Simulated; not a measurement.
## Te2Pd (P-3m1): phonon-mediated transition temperature

Wanted: λ, ω_log and Tc of Te2Pd (P-3m1). The cell shown first is the database's, unrelaxed.

Program: an electronic-structure code. Level of theory: DFT PBEsol, scalar-relativistic, plane waves, PAW, in the first sound run; inputs show where later runs differ. Results are calculated unless marked as measured.

**What experiment says.**

“Nodeless superconductivity in type-II Dirac semimetal PdTe2: low-temperature London penetration depth and symmetry analysis” (2018, arxiv:1804.00723) reports for PdTe2, by tunnel diode resonator (single crystal grown from Te-rich melt): superconducting transition temperature (superconducting transition from penetration depth) 1.75 K.

The database entry behind the starting cell has ideal inner coordinates that were not refined, so it need not match the best structure at ambient conditions.

### Step 1. Set-up

It takes space group P-3m1 (No. 164, trigonal). Conventional cell: a = 4.037 Å, b = 4.037 Å, c = 5.126 Å, α = 90.00°, β = 90.00°, γ = 120.00°. Te has 3 Pd at 2.66 Å nearest. Nearest to Pd lie 6 Te at 2.66 Å. Farther neighbours and most contacts between anions are not listed.

### Step 2. Electron–phonon run: the database cell, unrelaxed

The run that gives the couplings also evaluates McMillan's and Allen and Dynes's formulas and, where asked, the Eliashberg equations, over a range of μ*.

input.yaml

```yaml
crystal:
  lattice:
    - [4.0365, 0.0, 0.0]
    - [-2.01825, 3.4957115424, 0.0]
    - [0.0, 0.0, 5.1262]
  atoms:
    - { symbol: Te, position: [0.3333333333, 0.6666666667, 0.25] }
    - { symbol: Te, position: [0.6666666667, 0.3333333333, 0.75] }
    - { symbol: Pd, position: [0.0, 0.0, 0.0] }
kpoints:
  mp_grid: { grid: [6, 6, 4] }
hamiltonian:
  xc: pbesol
scf:
  occupations: { method: methfessel_paxton, width: 0.2 }
output:
  eigenvalues: true
phonons:
  method: dfpt
  qmesh: [3, 3, 2]
  temperatures: { t_max: 1000, t_step: 50 }
  qpath:
    path:
      - [[0.0, 0.0, 0.0], [0.5, 0.0, 0.0], [0.33333333, 0.33333333, 0.0], [0.0, 0.0, 0.0], [0.0, 0.0, 0.5], [0.5, 0.0, 0.5], [0.33333333, 0.33333333, 0.5], [0.0, 0.0, 0.5]]
      - [[0.5, 0.0, 0.5], [0.5, 0.0, 0.0]]
      - [[0.33333333, 0.33333333, 0.5], [0.33333333, 0.33333333, 0.0]]
    npoints: 10
  electrical_resistivity:
    mesh: [12, 12, 8]
    temperatures: [20.0, 50.0, 80.0, 100.0, 150.0, 200.0, 273.0, 300.0, 400.0, 500.0, 600.0, 800.0]
  superconductivity: { mesh: [12, 12, 8], eliashberg_equations: false }
```

The run is started by

```bash
$ dft run input.yaml --threads 8 --pin off --max-ram 16384MiB --backend cpu --events-out ev --progress --plain --runs-dir out
```

Then come: coupling and resistivity: PseudoDojo files; resistivity: finite displacements. Settings of the main run: cutoff 420 eV, 6×6×4 k-mesh, Methfessel-Paxton occupations, smearing width 0.2 eV, 12×12×8 scattering mesh, 3×3×2 supercell.

In doubt: the program doubts the meshes or the phonons of the coupling sums (in some of the runs), which bears on λ, Tc and transport values; a PseudoDojo file used here is known to give poor structures and forces (in some of the runs), which bears on pressures, cells, forces and phonons.

**Question.** What will these runs give for the meshes and coupling constant λ?

In the last run (PBEsol, finite displacements, supercell 3×3×2, k 6×6×4, scattering 12×12×8), with λ = 0.45 and ħω_log = 10.8 meV, Tc at μ* = 0.13 is 0.49 K by McMillan's formula and 0.5 K by Allen and Dynes's. Raising μ* from 0.10 to 0.16 lowers the Allen–Dynes value from 0.95 to 0.21 K. By the run's own test λ is not converged in the fine mesh: it moves by 1554 % between the two finest.

```
meshes                        : supercell 3×3×2, k 6×6×4, scattering 12×12×8
coupling constant λ           : 0.447
log mean phonon energy ħω_log : 10.8 meV
Allen–Dynes Tc at μ* = 0.1    : 0.954 K
Allen–Dynes Tc at μ* = 0.13   : 0.5 K
```

The run's transport test calls it not converged in the mesh; ρ(300 K) moves by 65 % in the component that moves most. λ of these runs moves by 9 to 1554 % between their two finest meshes, and Tc by more, so small gaps between the runs or to the measured value rank nothing. In 1 of the runs shown the interpolated phonons dip below zero somewhere, which the program warns of. These meshes are coarse. Over the runs, λ takes the values 0.422, 0.448 and 0.447, in the order shown. μ* is a typed number, phonons are harmonic, and spin fluctuations are left out; at μ* = 0.13 McMillan's formula turns 1 % in λ into about 6.2 % in Tc.

Computed beside measured:

```
                                                   quantity  measured  Allen–Dynes, PBEsol, q 3×3×2, fine 12×12×8, database cell  Allen–Dynes, PBEsol, q 3×3×2, fine 12×12×8, PseudoDojo files  Allen–Dynes, PBEsol, q 3×3×2, fine 12×12×8, displacements
superconducting transition temperature (μ* = 0.13) (kelvin)      1.75                                             0.32 (-81.8 %)                                                0.51 (-70.9 %)                                             0.50 (-71.4 %)
```

Measured values from arxiv:1804.00723 (2018).

Verdict: For the superconducting transition temperature, of the levels listed nearest comes Allen–Dynes, PBEsol, q 3×3×2, fine 12×12×8, PseudoDojo files (-70.9 %) and farthest Allen–Dynes, PBEsol, q 3×3×2, fine 12×12×8, database cell (-81.8 %). Limits of convergence are named above.

Measured cost of the runs behind these results (PBEsol, Te2Pd, k-mesh 6×6×4, dense mesh 12×12×8), all on 8 threads of Arm Neoverse N1, shared host:

| run | atoms | cutoff | q-mesh | supercell | wall time |
| --- | --- | --- | --- | --- | --- |
| DFPT phonons and electron-phonon coupling | 3 | 420 eV | 3×3×2 | – | 8.8 min |
| DFPT phonons and electron-phonon coupling | 3 | 1120 eV | 3×3×2 | – | 25 min |
| finite-displacement phonons and electron-phonon coupling | 3 in the unit cell | 420 eV | – | 3×3×2 | 15 min |

[Logs are printed without paths, hosts, clocks, repeated set-up lines and the standing remarks that a program may print on its own settings, such as how far it seeks lower states.]

[Hosts, paths, dates, database ids (printed as entryN), source tags and the programs' standing remarks are cut or masked in the printed files.]
